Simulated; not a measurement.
# Monolayer HgBr2: surface electronic structure

Wanted: the bands by layer, the work function or ionisation potential, and valence spectra of monolayer HgBr2.

Main program and level: unnamed code; DFT, r2SCAN, plane-wave PAW, default files, scalar-relativistic, in the first sound run; inputs show where later runs differ.

## 1. The starting structure

Symmetry: Cmc2_1, No. 36, orthorhombic system. The conventional cell has a = 4.628 Å, b = 6.802 Å, c = 12.476 Å, α = 90.00°, β = 90.00°, γ = 90.00°. Nearest to Hg lie 2 Br at 2.44 Å. Br has 1 Hg at 2.44 Å nearest. Br has 1 Hg at 2.44 Å nearest. Farther neighbours and most contacts between anions are not listed.

## 2. The crystal that the slab is cut from

The crystal itself, as given and without relaxation, is the reference for what the surface changes.

input.yaml reads:

```yaml
crystal:
  lattice:
    - [2.314, -3.401, 0.0]
    - [2.314, 3.401, 0.0]
    - [0.0, 0.0, 12.476]
  atoms:
    - { symbol: Hg, position: [0.8313, 0.1687, 0.0041] }
    - { symbol: Hg, position: [0.1687, 0.8313, 0.5041] }
    - { symbol: Br, position: [0.4363, 0.5637, 0.3733] }
    - { symbol: Br, position: [0.5637, 0.4363, 0.8733] }
    - { symbol: Br, position: [0.0994, 0.9006, 0.1346] }
    - { symbol: Br, position: [0.9006, 0.0994, 0.6346] }
kpoints:
  mp_grid: { grid: [8, 8, 4] }
scf:
  occupations: { method: fermi_dirac, width: 0.02 }
  n_extra_bands: 12
hamiltonian:
  xc: r2scan
  pseudopotentials: { kind: paw }
output:
  forces: true
  stress: true
  efg: { contact_densities: true }
  dos:
    projected: true
    de: 0.05
    e_range: [-30, 12]
    nscf_kmesh: { grid: [10, 10, 4] }
```

On the command line:

```bash
dft run input.yaml --threads 2 --pin off --max-ram 4096MiB --backend cpu --events-out ev --progress --plain --runs-dir out
```

Numbers of over 12 decimals in the logs are rounded to 6 here.

Output:

```text
scf.n_extra_bands = 12 over 34 filled bands (N_el = 68.0): the run solves 46 bands
Hg: output.efg is read without spin–orbit coupling, which moves field gradients at and beside such atoms by some per cent and up to a factor of two; PAW files take it under magnetization.noncollinear and magnetization.spin_orbit
Engine: dft, aarch64-unknown-linux-gnu
Pseudopotentials: kind: paw
Pseudopotential: Hg, paw, valence charge 20, recommended cutoff 500 eV (meta_gga), Hg.paw
Pseudopotential: Br, paw, valence charge 7, recommended cutoff 500 eV (meta_gga), Br.paw
Functional definition: r2SCAN
  parameter k0 = 0.174
  parameter k1 = 0.065
  parameter a1 = 4.9479
  exchange = r2scan_x(k0 = k0, k1 = k1, a1 = a1)
  correlation = r2scan_c
Crystal: 6 atoms, lattice volume = 196.370 Å³
Basis set: ecut = 500 eV, 4989 PW (Γ), exchange–correlation on 128×128×384 points (64 copies of the dense FFT grid, shifted against one another)
Bands: 46, of which v1, the nominal top of the filled ones, is band 34 counted from 1 (33 counted from 0)
Symmetry: 4 space group operations
Space group: Cmc21 (ITA 36), of the structure as read, at distance tolerance 5.8e-5 Å
k-points: 63 of 256 (time reversal used)
Non-local potential: Hg, projectors of the file, l = 0: 3, l = 1: 2, l = 2: 2, l = 3: 1
Non-local potential: Br, projectors of the file, l = 0: 2, l = 1: 2, l = 2: 2
PAW form: soft (Blöchl's): semilocal exchange-correlation on the pseudo side does not see the compensation charge
PAW frozen core: Hg, regenerated for the run's functional (the file was generated under x = pbe(κ = 0.804, μ = 0.219515), c = pbe(β = 0.066725))
PAW frozen core: Br, regenerated for the run's functional (the file was generated under x = pbe(κ = 0.804, μ = 0.219515), c = pbe(β = 0.066725))
PAW one-centre angular grid: Hg, 590 points (default); XC on 160 Gauss nodes
PAW one-centre angular grid: Br, 302 points (default); XC on 160 Gauss nodes
Initial density: superposition of atomic densities (neutral atoms: chi_scale 0, normalization atom), corrected by the library's trained network
Initial wavefunctions: pseudopotential atomic-orbital guess
Functional: x = r2scan, c = r2scan; τ floored in thin density (d = 2e-4 eV/Å³)
SCF iter   1: F=—  HF=-38830.444687 eV  |F-HF|=—  |Δ(HF+E_count)|=         —  Δρ=5.43e-3  dr2=4.80e-2  dr2_τ=7.27e-2  ethr=1.77e-3  ⟨swp⟩=8.0  Hψ=14311  notcnv=0  defer=48
preconditioner: auto → Resta (q_TF=auto, 2.286 Å⁻¹)  ε∞=3.2  [insulator: Δε(μ)=2.979 eV  Ē_g=12.933 eV  σ=0.020 eV  W_gap=1.00  n_scr=46 (ndim 8)  ℏωp=19.1 eV  f_vac=0.118  D(μ)=0.00/eV (n_scr^D=0)  ε∞_Penn≈3.2]
SCF iter   2: F=—  HF=-38830.456788 eV  |F-HF|=—  |Δ(HF+E_count)|=   1.21e-2  Δρ=2.45e-3  dr2=6.56e-3  dr2_τ=1.54e-3  ethr=7.06e-5  ⟨swp⟩=2.4  Hψ=5474  notcnv=0  defer=374
SCF iter   3: F=—  HF=-38830.457991 eV  |F-HF|=—  |Δ(HF+E_count)|=   1.20e-3  Δρ=6.78e-4  dr2=8.24e-4  dr2_τ=2.91e-5  ethr=9.64e-6  ⟨swp⟩=3.0  Hψ=4940  notcnv=0  defer=374
SCF iter   4: F=—  HF=-38830.458074 eV  |F-HF|=—  |Δ(HF+E_count)|=   8.28e-5  Δρ=1.52e-4  dr2=3.68e-5  dr2_τ=1.30e-5  ethr=1.21e-6  ⟨swp⟩=2.0  Hψ=3187  notcnv=0  defer=374
SCF iter   5: F=—  HF=-38830.458105 eV  |F-HF|=—  |Δ(HF+E_count)|=   3.08e-5  Δρ=5.15e-5  dr2=3.98e-6  dr2_τ=2.73e-7  ethr=5.41e-8  ⟨swp⟩=2.2  Hψ=4380  notcnv=0  defer=374
SCF iter   6: F=—  HF=-38830.458109 eV  |F-HF|=—  |Δ(HF+E_count)|=   4.00e-6  Δρ=7.56e-6  dr2=1.57e-7  dr2_τ=1.04e-8  ethr=5.86e-9  ⟨swp⟩=2.0  Hψ=3798  notcnv=0  defer=374
SCF iter   7: F=-38830.458109 eV  HF=-38830.458109 eV  |F-HF|=9.41e-9  |Δ(HF+E_count)|=   1.58e-7  Δρ=2.10e-6  dr2=1.41e-8  dr2_τ=6.61e-10  ethr=1.47e-10  ⟨swp⟩=11.2  Hψ=14171  notcnv=0
SCF 1 converged in 7 iterations: F = -38830.458109 eV  dr2 = 1.41e-8
  greatest PAW one-centre occupation: 1.001 electrons in one spin orbital (limit 2), on the Hg atom at site 1 (counted from 0), in its partial waves of l = 0
NSCF: frozen V_eff on 93 k-points
SCF converged after 7 iterations
Free energy (F): -38830.458109 eV
Harris-Foulkes:  -38830.458109 eV  (|F-HF|=9.41e-9)
Internal energy: -38830.458109 eV  (E = F + TS)
E sigma→0 (E₀):  -38830.458109 eV
Fermi energy:    4.654298 eV
--- Per-component energies (eV) ---
  E_band       = -1270.972973
  E_kinetic    = 1739.895527
  E_local      = -9337.262198  (includes V_loc(G=0)·N_el)
  E_nonlocal   = 431.023213
  E_hartree    = 3914.322120
  E_xc         = -1415.456210
  E_vxc        = -1032.025265  (∫ρ·V_xc dr)
  E_paw        = -29024.935368  (= ΣΔE_a)
  E_vpaw       = -964.046758  (= ΣTr[D̂ρ^β])
  E_aug_tail   = 0.000782  (compensation charges beyond the density's cutoff)
  E_vtau       = 62.788502  (kinetic-family band-sum trace: ∫τ·v_τ [+ j·A + Jᵃ·Aᵃ] dr)
  E_ewald      = -5137.115346
  E_core_change = -0.930630  (= ΣΔE_core)
  E_smearing   = -0.000000  (= −TS)
  E_closure    = -0.000000  (closes the sum)
  Σ components = -38830.458109   (vs F -38830.458109, Δ=0.00e0)
--- Forces (eV/Å), atoms counted from 1 ---
  atom   1  Hg     0.00000000    -0.00759367     0.00062177
  atom   2  Hg    -0.00000000     0.00759367     0.00062177
  atom   3  Br     0.00000000    -0.21258988    -0.20822164
  atom   4  Br     0.00000000     0.21258988    -0.20822164
  atom   5  Br    -0.00000000    -0.21138615     0.20759370
  atom   6  Br    -0.00000000     0.21138615     0.20759370
  max |Σ_I F_I| component: 1.23e-5 eV/Å
--- Stress (GPa, compression-positive) ---
        0.662463       0.000000      -0.000000
        0.000000       1.975069       0.000000
       -0.000000       0.000000       1.687285
  P = ⅓ Tr σ = 1.4416 GPa (14.416 kbar)
--- PAW observables at the nuclei: V_zz in 10²¹ V/m², potentials from the cell's mean, atoms counted from 1 ---
  atom   1  Hg V_zz =   -52.431628   η = 0.0105   by run symmetry: allowed
            electrostatic potential = -16784.893052 V   contact ρ = 14123044.570005 e/Å³
  atom   2  Hg V_zz =   -52.431628   η = 0.0105   by run symmetry: allowed
            electrostatic potential = -16784.893052 V   contact ρ = 14123044.570005 e/Å³
  atom   3  Br V_zz =   +43.978921   η = 0.0071   by run symmetry: allowed
            electrostatic potential = -4906.739383 V   contact ρ = 293004.943659 e/Å³
  atom   4  Br V_zz =   +43.978921   η = 0.0071   by run symmetry: allowed
            electrostatic potential = -4906.739383 V   contact ρ = 293004.943659 e/Å³
  atom   5  Br V_zz =   +44.263260   η = 0.0232   by run symmetry: allowed
            electrostatic potential = -4906.736274 V   contact ρ = 293005.170455 e/Å³
  atom   6  Br V_zz =   +44.263260   η = 0.0232   by run symmetry: allowed
            electrostatic potential = -4906.736274 V   contact ρ = 293005.170455 e/Å³
--- Band table (eV; the first three rows and the last of 63) ---
  k-point 0: bands = [... 30 lower, 2.8097, 2.8999, 3.0667, 3.1049, 6.1149, 7.2304, 8.6730, 8.7627, ... 8 higher]
  k-point 1: bands = [... 30 lower, 2.7779, 2.8850, 3.1170, 3.1180, 6.2734, 7.0510, 8.7012, 8.7749, ... 8 higher]
  k-point 2: bands = [... 30 lower, 2.8423, 2.8423, 3.1368, 3.1368, 6.6532, 6.6532, 8.7560, 8.7560, ... 8 higher]
  k-point 62: bands = [... 30 lower, 2.6552, 2.6552, 2.8918, 2.8918, 6.7488, 6.7488, 9.2998, 9.2998, ... 8 higher]
```

Wall time 1.9 min (2 threads of Arm Neoverse V1, shared host); peak memory 1.1 GiB.

Reading the cycles: dr2 is the Hartree energy of the density residual (eV), the measure of convergence; HF is the Harris–Foulkes estimate of the energy, which meets the free energy F at convergence.

This step gave:

| Item | Value |
| --- | --- |
| free energy | -38830.4581 eV |
| Fermi energy | 4.654 eV |
| symmetry operations | 4 |
| pressure | 1.442 GPa |
| gap on the k-mesh | 2.978 eV |
| zero of energy | valence-band maximum |
| share of occupied states in no projected shell | 0.0064 of the occupied states in the window |

The spectra weight each projected shell by its atomic cross section (Dirac–Hartree–Slater) and angular factor, for linear light with the analyser at 0° from the polarisation. Broadening, on top of any smearing of the DOS itself: a Gaussian of 0.2 eV and a Lorentzian of 0.05 eV plus 0.08 times the binding energy (full widths), Fermi edge at 20 K. Curves are cut 10 eV under the photon energy, above any shell that the free atom's threshold puts out of reach, or at the lower edge of the window: 15.9 eV at 60 eV, 15.9 eV at 1486.7 eV and 15.9 eV at 5950 eV. Dipole terms alone, which is rough above 3 keV; no background, satellites or final-state effects.

How the area divides among the shells (%):

| shell | 60 eV | 1486.7 eV | 5950 eV |
| --- | --- | --- | --- |
| Hg 6s | 0.0 | 0.9 | 2.2 |
| Hg 5d | 94.3 | 61.4 | 61.9 |
| Br 4s | 3.3 | 13.9 | 21.6 |
| Br 4p | 2.3 | 23.8 | 14.2 |

## 3. Relaxation

System of this step: HgBr2. The cell holds 3 atoms: 2 Br and 1 Hg. Its edges and angles: a = 4.114 Å, b = 4.114 Å, c = 18.260 Å, α = 90.0°, β = 90.0°, γ = 68.5°. It derives from HgBr2. How the cell was made: sheets cut from a layered crystal; 1 sheet. Regions: L1, 1 atom (1 Br); L2, 1 atom (1 Hg); L3, 1 atom (1 Br). Vacuum lies along c.

The cut or typed positions aren't at rest, and spectra shift with geometry, so the relaxation comes first. A dispersion term is on.

input.yaml reads:

```yaml
crystal:
  lattice:
    - [4.113562568, 0.0, 0.0]
    - [1.510176373, 3.826325172, 0.0]
    - [0.0, 0.0, 18.2599788]
  atoms:
    - { symbol: Br, position: [0.4363, 0.4363, 0.589265679] }
    - { symbol: Hg, position: [0.1687, 0.1687, 0.499897514] }
    - { symbol: Br, position: [0.9006, 0.9006, 0.410734321] }
kpoints:
  mp_grid: { grid: [6, 6, 1] }
scf:
  occupations: { method: fermi_dirac, width: 0.02 }
  n_extra_bands: 8
hamiltonian:
  xc: r2scan
  pseudopotentials: { kind: paw }
  dispersion: d3bj
output:
  forces: true
  write_potential: true
  volumetric_format: []
relax:
  f_tol: 0.03
  max_steps: 45
```

Output:

```text
Warning: the engine holds no damping parameters fitted to this dispersion correction and functional, so the run takes those fitted to r2scan beside the three-body term, which d3bj leaves out (hamiltonian.dispersion, under Limitations)
[...]
Crystal: 3 atoms, lattice volume = 287.409 Å³
Basis set: ecut = 500 eV, 7311 PW (Γ), exchange–correlation on 128×128×540 points (64 copies of the dense FFT grid, shifted against one another)
Bands: 25, of which v1, the nominal top of the filled ones, is band 17 counted from 1 (16 counted from 0)
Symmetry: 2 space group operations
[...]
k-points: 13 of 36 (time reversal used)
[...]
SCF iter   1: F=—  HF=-19415.403744 eV  |F-HF|=—  |Δ(HF+E_count)|=         —  Δρ=3.10e-3  dr2=2.33e-2  dr2_τ=3.72e-2  ethr=1.77e-3  ⟨swp⟩=9.3  Hψ=2037  notcnv=0
[...]
SCF iter   6: F=-19415.412939 eV  HF=-19415.412939 eV  |F-HF|=2.23e-7  |Δ(HF+E_count)|=   3.45e-6  Δρ=6.92e-6  dr2=4.11e-7  dr2_τ=2.17e-8  ethr=3.33e-9  ⟨swp⟩=8.0  Hψ=2291  notcnv=0
SCF 1 converged in 6 iterations: F = -19415.412939 eV  dr2 = 4.11e-7
[...]
relax step   1: F+E_penalty+E_count = -19415.41293860 eV  Δ(F+E_penalty+E_count) = +0.000e0 eV  max|allowed force component| = 2.354e-1 eV/Å  Δτ_max = 0.0000 Å  (6 SCF iters, dr2 threshold 2.25e-5 eV, accepted)
[...]
iter 1 solved again at ethr=1.50e-5 eV; its pass at ethr=3.10e-3 eV (dr2=5.09e-3 eV) is discarded
[...]
SCF iter   5: F=-19415.417795 eV  HF=-19415.417795 eV  |F-HF|=3.38e-7  |Δ(HF+E_count)|=   6.17e-6  Δρ=1.58e-5  dr2=1.25e-6  dr2_τ=9.08e-8  ethr=1.02e-8  ⟨swp⟩=11.0  Hψ=2338  notcnv=0
SCF 2 converged in 5 iterations: F = -19415.417795 eV  dr2 = 1.25e-6
relax step   2: F+E_penalty+E_count = -19415.41779477 eV  Δ(F+E_penalty+E_count) = -4.856e-3 eV  max|allowed force component| = 1.486e-1 eV/Å  Δτ_max = 0.0587 Å  (5 SCF iters, dr2 threshold 3.46e-6 eV, accepted)
SCF iter   1: F=—  HF=-19415.407450 eV  |F-HF|=—  |Δ(HF+E_count)|=         —  Δρ=7.14e-4  dr2=1.18e-3  dr2_τ=1.70e-2  ethr=5.23e-5  ⟨swp⟩=4.2  Hψ=911  notcnv=0  defer=35
[...]
SCF iter   4: F=-19415.422220 eV  HF=-19415.422219 eV  |F-HF|=9.07e-7  |Δ(HF+E_count)|=   6.88e-6  Δρ=2.33e-5  dr2=1.02e-6  dr2_τ=1.72e-7  ethr=4.06e-9  ⟨swp⟩=9.0  Hψ=2478  notcnv=0
SCF 3 converged in 4 iterations: F = -19415.422220 eV  dr2 = 1.02e-6
relax step   3: F+E_penalty+E_count = -19415.42221962 eV  Δ(F+E_penalty+E_count) = -4.425e-3 eV  max|allowed force component| = 2.572e-2 eV/Å  Δτ_max = 0.0343 Å  (4 SCF iters, dr2 threshold 1.38e-6 eV, accepted)
[...]
SCF iter   3: F=-19415.422220 eV  HF=-19415.422220 eV  |F-HF|=1.05e-8  |Δ(HF+E_count)|=   3.23e-7  Δρ=4.15e-6  dr2=5.39e-8  dr2_τ=7.29e-9  ethr=2.94e-10  ⟨swp⟩=9.9  Hψ=1980  notcnv=0
SCF 4 converged in 3 iterations: F = -19415.422220 eV  dr2 = 5.39e-8
relax step   4: F+E_penalty+E_count = -19415.42221990 eV  Δ(F+E_penalty+E_count) = -2.882e-7 eV  max|allowed force component| = 2.614e-2 eV/Å  Δτ_max = 0.0000 Å  (3 SCF iters, accepted)
NSCF: frozen V_eff on 13 k-points
the band table was solved once a step of the walk had ended and its energy, with any forces and stress, was formed, with the checks that follow a solve (2681 applications of the Hamiltonian). They found nothing against the state; the energy, forces and stress were not computed again (output.eigenvalues in the input reference)
[...]
SCF iter   2: F=-19415.422220 eV  HF=-19415.422220 eV  |F-HF|=1.41e-8  |Δ(HF+E_count)|=   1.75e-8  Δρ=1.94e-6  dr2=9.21e-9  dr2_τ=1.12e-9  ethr=1.59e-10  ⟨swp⟩=9.0  Hψ=1943  notcnv=0
SCF 5 converged in 2 iterations: F = -19415.422220 eV  dr2 = 9.21e-9
[...]
WARN: The output density's exchange-correlation potential varies sharply where the density is thin. Do not read a vacuum level from v_tot or v_xc, or from such a field of the output density. On a cell that repeats whose density bears no net charge and no dipole along the vacuum's axis use v_es (v_loc + v_h of the components); under efield.dipole_correction with no amplitude use v_es + v_field, which holds any externa [...]
SCF converged after 2 iterations
Free energy (F): -19415.422220 eV
[...]
Internal energy: -19415.422220 eV  (E = F + TS)
E sigma→0 (E₀):  -19415.422220 eV
Fermi energy:    -2.147761 eV
[...]
--- Forces (eV/Å), atoms counted from 1 ---
  atom   1  Br     0.02614629     0.01778963    -0.00015784
  atom   2  Hg    -0.00128534    -0.00087453    -0.00095237
  atom   3  Br    -0.02486159    -0.01691553     0.00112099
  max |Σ_I F_I| component: 1.08e-5 eV/Å
--- Band table (eV; the first three rows and the last of 13) ---
  k-point 0: bands = [... 13 lower, -4.3779, -4.2657, -4.0669, -3.7964, -0.5019, 1.8538, 3.4928, 3.5530, ... 4 higher]
  k-point 1: bands = [... 13 lower, -4.5875, -4.3950, -4.3265, -3.8774, -0.2340, 2.4392, 3.1576, 3.8448, ... 4 higher]
  k-point 2: bands = [... 13 lower, -5.5814, -4.4442, -4.3071, -3.8843, -0.1018, 2.3989, 3.5785, 4.5277, ... 4 higher]
  k-point 12: bands = [... 13 lower, -5.3937, -5.3756, -4.2547, -3.9745, -0.3449, 2.3985, 4.0903, 4.4047, ... 4 higher]
--- Relaxed structure (4 steps of the walk, 4 accepted, 0 SCFs on fresh bases) ---
  F+E_penalty+E_count = -19415.42221990 eV   max|allowed force component| = 2.614e-2 eV/Å
  atoms:
    - { symbol: Br, position: [0.438489, 0.438489, 0.590664] }
    - { symbol: Hg, position: [0.168563, 0.168563, 0.499960] }
    - { symbol: Br, position: [0.898548, 0.898548, 0.409274] }
```

The job ended after 45 s (2 threads; peak memory 1 GiB).

Relaxation path:

| step | energy less that of the first step (eV) | largest force component (eV/Å) |
| --- | --- | --- |
| 1 | 0.0000 | 0.2354 |
| 2 | -0.0049 | 0.1486 |
| 3 | -0.0093 | 0.0257 |
| 4 | -0.0093 | 0.0261 |

Forces are held to the 2 operations that the run works with; a distortion that breaks them can't arise in this run.

The atoms that moved most (Å):

| atom | dx | dy | dz | length |
| --- | --- | --- | --- | --- |
| Br3 | -0.012 | -0.008 | -0.027 | 0.030 |
| Br1 | 0.012 | 0.008 | 0.026 | 0.030 |

Final coordinates:

```xyz
3
Lattice="4.1136 0.0000 0.0000 1.5102 3.8263 0.0000 0.0000 0.0000 18.2600" Properties=species:S:1:pos:R:3
Br    2.4659    1.6778   10.7855
Hg    0.9480    0.6450    9.1293
Br    5.0532    3.4381    7.4733
```

Numbers from this step:

```yaml
free_energy: -19415.4222 eV
fermi_energy: -2.148 eV
symmetry_operations: 2
gap_on_the_k_mesh: 3.295 eV
ionisation_potential_upper_face: 7.374 eV
upper_vacuum_level_less_the_lowest_empty_level_kohn_sham_affinity: 4.080 eV
ionisation_potential_lower_face: 7.374 eV
```

The relaxation ends 3.1 meV an atom lower, with a largest force component of 0.026 eV/Å.

[end of part 1 of 3]

[Logs are printed without paths, hosts, clocks, repeated set-up lines and the standing remarks that a program may print on its own settings, such as how far it seeks lower states.]

[Hosts, paths, dates, database ids (printed as entryN), source tags and the programs' standing remarks are cut or masked in the printed files.]

[Maps of the electrostatic potential energy from the program leave out the sawtooth potential of an applied field or a dipole correction, so their vacuum need not be flat; work functions include it.]
